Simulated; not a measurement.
# One crystal, many levels of theory: CsPb2Cl5 (I4/mcm), part 2 of 2

What gap does each level of theory give for CsPb2Cl5 (I4/mcm), and in what time?

Density functionals, hybrids and G0W0, plane waves, PAW. Known limits of the many-body steps: finite bands, screening cutoff and k mesh; no spin-orbit coupling in G0W0; screening cutoff under 40 eV in some runs.

So far. Step 3 (LDA+SOC on the 4×4×4 mesh): Over mesh and listed points the gap is 2.953 eV, from k = (-0.261, 0.261, 0.261) to k = (0.500, 0.500, -0.500). The least direct gap found is 3.141 eV, at k = (0.250, -0.250, -0.500). LDA+SOC against LDA: 2.953 − 3.585 = −0.632 eV, with the same mesh, set of files (read in its fully relativistic form for the spin-orbit run) and cutoff, and both edges at the same k points.

### Step 5. G0W0@LDA, 4×4×4 mesh, 1096 empty bands, screening to 100 eV

G0W0 replaces the xc potential by a self-energy built once from the orbitals of the start. Levels are corrected in the window of bands that the input names, at points of the mesh.

This step: G0W0 on LDA, plane waves, PAW.

Contents of input.yaml:

```yaml
crystal:
  lattice:
    - [-4.0535, 4.0535, 7.349]
    - [4.0535, -4.0535, 7.349]
    - [4.0535, 4.0535, -7.349]
  atoms:
    - { symbol: Cs, position: [0.25, 0.25, 0.0] }
    - { symbol: Cs, position: [0.75, 0.75, 0.0] }
    - { symbol: Pb, position: [0.33162, 0.16838, 0.5] }
    - { symbol: Pb, position: [0.16838, 0.66838, 0.83676] }
    - { symbol: Pb, position: [0.66838, 0.83162, 0.5] }
    - { symbol: Pb, position: [0.83162, 0.33162, 0.16324] }
    - { symbol: Cl, position: [0.2805, 0.4707, 0.5] }
    - { symbol: Cl, position: [0.4707, 0.9707, 0.1902] }
    - { symbol: Cl, position: [0.9707, 0.7805, 0.5] }
    - { symbol: Cl, position: [0.7805, 0.2805, 0.8098] }
    - { symbol: Cl, position: [0.2195, 0.7195, 0.1902] }
    - { symbol: Cl, position: [0.0293, 0.2195, 0.5] }
    - { symbol: Cl, position: [0.5293, 0.0293, 0.8098] }
    - { symbol: Cl, position: [0.7195, 0.5293, 0.5] }
    - { symbol: Cl, position: [0.0, 0.0, 0.0] }
    - { symbol: Cl, position: [0.5, 0.5, 0.0] }
kpoints:
  mp_grid: { grid: [4, 4, 4] }
hamiltonian:
  xc: lda
scf:
  occupations: { method: fixed }
gw:
  n_empty_bands: 1096
  ecut_chi: 100.0
  qp_bands: [v4, c4]
  qp_kpoints: band_edges
  screening: { model: contour_deformation }
```

The run is started by

```bash
> dft run input.yaml --threads 3 --pin off --max-ram 92160MiB --backend cuda --events-out ev --progress --plain --runs-dir out --devices 1 --max-vram 13GiB  # rebuilt from the run's record
```

Numbers of over 12 decimals in the logs are rounded to 6 here.

The log of the run:

```text
GPUs: using 1 of 1 available (devices: 1).
[...]
GPU FFT provider: cuFFT
GPU libraries: cuBLAS 13.8.2, cuFFT 12.4.0, cuSOLVER 12.3.4
Crystal: 16 atoms, lattice volume = 483.002 Å³
Basis set: ecut = 420 eV, 9485 PW (Γ)
Bands: 88, of which v1, the nominal top of the filled ones, is band 72 counted from 1 (71 counted from 0)
Symmetry: 16 space group operations
[...]
k-points: 13 of 64
[...]
0    76      7.4374    -9.4114    -3.4007   -13.7465  0.8042     8.3819     8.3718  root
[...]
12    73      6.7854    -7.9785    -3.5115   -12.4595  0.8138     7.7657     7.7549  root
    12    74      6.8629    -7.6008    -3.4331   -11.9068  0.8168     7.7443     7.7357  root
    12    75      7.0178    -9.1784    -3.4135   -13.5423  0.8072     7.9784     7.9681  root
    12    76      7.4014    -9.4347    -3.3433   -13.6924  0.8049     8.3253     8.3159  root
[key lines of the parts left out:]
SCF converged after 7 iterations
Free energy (F): -67881.723519 eV
Fermi energy:    3.198554 eV
```

Elapsed: 5.7 min, on 1 × NVIDIA H100 80GB HBM3 (shared by 6 runs) with 3 threads of AMD EPYC 7R13 (Zen 3), shared host; peak memory 6.7 GiB.

Numbers from this step:

- bands summed: 1168
- RPA ε∞ on this mesh (eigenvalues): 3.174, 4.217, 4.217
- plane waves in the screening matrix: 1079
- G0W0 gap over the corrected points: 5.275 eV
- k of the valence top: 0.25, -0.25, -0.5
- k of the conduction bottom: -0.5, -0.5, -0.5
- starting gap on the mesh: 3.587 eV
- Z at the valence top: 0.7637
- Z at the conduction bottom: 0.8168
- least direct G0W0 gap over the corrected points: 5.447 eV

Over all 13 irreducible mesh points the G0W0 gap is 5.275 eV, from k = (0.250, -0.250, -0.500) to k = (-0.500, -0.500, -0.500). The LDA gap of this run on the mesh is 3.587 eV. Other states bound it: the two that bound the G0W0 gap lie 3.664 eV apart in LDA, so state for state the correction is 5.275 − 3.664 = +1.611 eV, while gap against gap it is 5.275 − 3.587 = +1.688 eV.

### Step 6. All levels together

Each gap is the least one over the points named; times are wall times on shared hosts, not benchmarks. A G0W0 time includes the run's own self-consistent start. Runs with listed points see these and the mesh alone, so an edge that moves elsewhere is missed. Rows marked * are further runs, not shown as steps, whose inputs differ from the G0W0 step on the same start in the columns given; solver thresholds can differ too. Symmetry makes (0.500, 0.500, -0.500) and (-0.500, -0.500, -0.500) one point.

```
    level   mesh       files, cutoff  bands summed, screening                          points  gap (eV)              valence top         conduction bottom  least direct gap (eV)     time
      LDA  4×4×4  soft_2 PAW, 420 eV                        -                   mesh and path     3.585   (-0.261, 0.261, 0.261)    (0.500, 0.500, -0.500)                  3.753     12 s
  LDA+SOC  4×4×4  soft_2 PAW, 420 eV                        -          mesh and listed points     2.953   (-0.261, 0.261, 0.261)    (0.500, 0.500, -0.500)                  3.141     13 s
    HSE06  4×4×4  soft_2 PAW, 420 eV                        -          mesh and listed points     4.768  (0.250, -0.250, -0.500)    (0.500, 0.500, -0.500)                  4.923  3.7 min
G0W0@LDA*  4×4×4  soft_2 PAW, 420 eV               252, 30 eV  all 13 irreducible mesh points     5.158  (0.250, -0.250, -0.500)  (-0.500, -0.500, -0.500)                  5.436     44 s
G0W0@LDA*  4×4×4  soft_2 PAW, 420 eV               581, 60 eV  all 13 irreducible mesh points     5.191  (0.250, -0.250, -0.500)  (-0.500, -0.500, -0.500)                  5.414    2 min
 G0W0@LDA  4×4×4  soft_2 PAW, 420 eV             1168, 100 eV  all 13 irreducible mesh points     5.275  (0.250, -0.250, -0.500)  (-0.500, -0.500, -0.500)                  5.447  5.7 min
G0W0@LDA*  2×2×2  soft_2 PAW, 420 eV               581, 60 eV   all 4 irreducible mesh points     5.243   (0.000, -0.500, 0.000)  (-0.500, -0.500, -0.500)                  5.449     16 s
```

### Step 7. What came out

* LDA, over mesh and path: 3.585 eV
* LDA+SOC, over mesh and listed points: 2.953 eV
* HSE06, over mesh and listed points: 4.768 eV
* G0W0@LDA (1168 bands, 4×4×4), over all 13 irreducible mesh points: 5.275 eV
* known limits: finite bands, screening cutoff and k mesh; no spin-orbit coupling in G0W0; screening cutoff under 40 eV in some runs

The rows run from 2.953 eV (LDA+SOC) to 5.275 eV (G0W0@LDA (1168 bands, 4×4×4)). They differ in mesh, bands and screening cutoff of G0W0 and the points over which the gap was sought as well as in level, so only pairs that share these are like for like. LDA+SOC against LDA: 2.953 − 3.585 = −0.632 eV, with the same mesh, set of files (read in its fully relativistic form for the spin-orbit run) and cutoff, and both edges at the same k points. The spin-orbit run sees mesh and listed points alone, so its gap is an upper bound: the coupling can move an edge off these points, and the change over the zone, its sign included where it is small, is not known. G0W0@LDA (1168 bands, 4×4×4) moves the gap of its own start on the mesh by 5.275 − 3.587 = +1.688 eV, with other states at the edges (they lie 3.664 eV apart at the start). Over mesh and path, LDA puts the valence top at k = (-0.261, 0.261, 0.261), where no G0W0 correction was computed. The G0W0 gap over the whole zone is therefore not known from this run; at its settings it can only be equal to or under the 5.275 eV found, and no correction is carried over from another point. For the start itself the gap is 3.585 eV over mesh and path and 3.587 eV on the mesh of the G0W0 run. What spin-orbit coupling does to the G0W0 levels was not computed, so no sum with the G0W0 gap is formed. For G0W0@LDA: from 252 bands and 30 eV to 1168 bands and 100 eV the gap moves by 5.275 − 5.158 = +0.117 eV (rung by rung 5.158, 5.191, 5.275 eV); bands and screening cutoff rise together, so their parts are not told apart. A line in one over the bands through the two highest rungs gives 5.275 + (5.275 − 5.191) × 581 / (1168 − 581) = 5.358 eV, and through the pair below 5.191 + (5.191 − 5.158) × 252 / (581 − 252) = 5.216 eV. Carried level by level, other states would bound the gap (5.331 eV), so the limit is not known. With the 2×2×2 mesh in place of the 4×4×4 mesh and all else as in the G0W0@LDA row with 581 bands, the gap differs by 5.243 − 5.191 = +0.052 eV, and that of the start by 3.614 − 3.587 = +0.027 eV; an edge lies at another k point, so this need not be the shift of one pair of states. The G0W0 runs are scalar-relativistic. G0W0 is shown with one set of atomic data (soft_2 PAW), so the error from the files is not known here. A screening cutoff under 40 eV is crude: G0W0@LDA with 252 bands at 30 eV. Failed or unusable runs of this series, left out of the table: G0W0@HSE06 (4×4×4 mesh, soft_2 PAW files, 420 eV, 1096 empty bands) reached its time limit after 25 min.

[Paths, hosts, dates, memory and timing lines, banners, echoed tables and standing remarks are left out of the program output.]

[Logs are printed without paths, hosts, clocks, repeated set-up lines and the standing remarks that a program may print on its own settings, such as how far it seeks lower states.]

[Runs of the session that timed out or met a known fault of the program may be left out.]

[Cells called generated may have been cut or substituted from an entry of the Crystallography Open Database or the Materials Project.]

[Hosts, paths, dates, database ids (printed as entryN), source tags and the programs' standing remarks are cut or masked in the printed files.]

[Where an RPA ε∞ is given, it is that of the G0W0 mesh and is not shown converged in it. Names of k-points follow the symmetry that the program found, which can be lower than the space group named. Band edges on a path are those of the sampled points; other points can move an edge, and change direct to indirect where valleys lie close.]

[Hybrid gaps are those of their k-mesh and are not shown converged in it.]
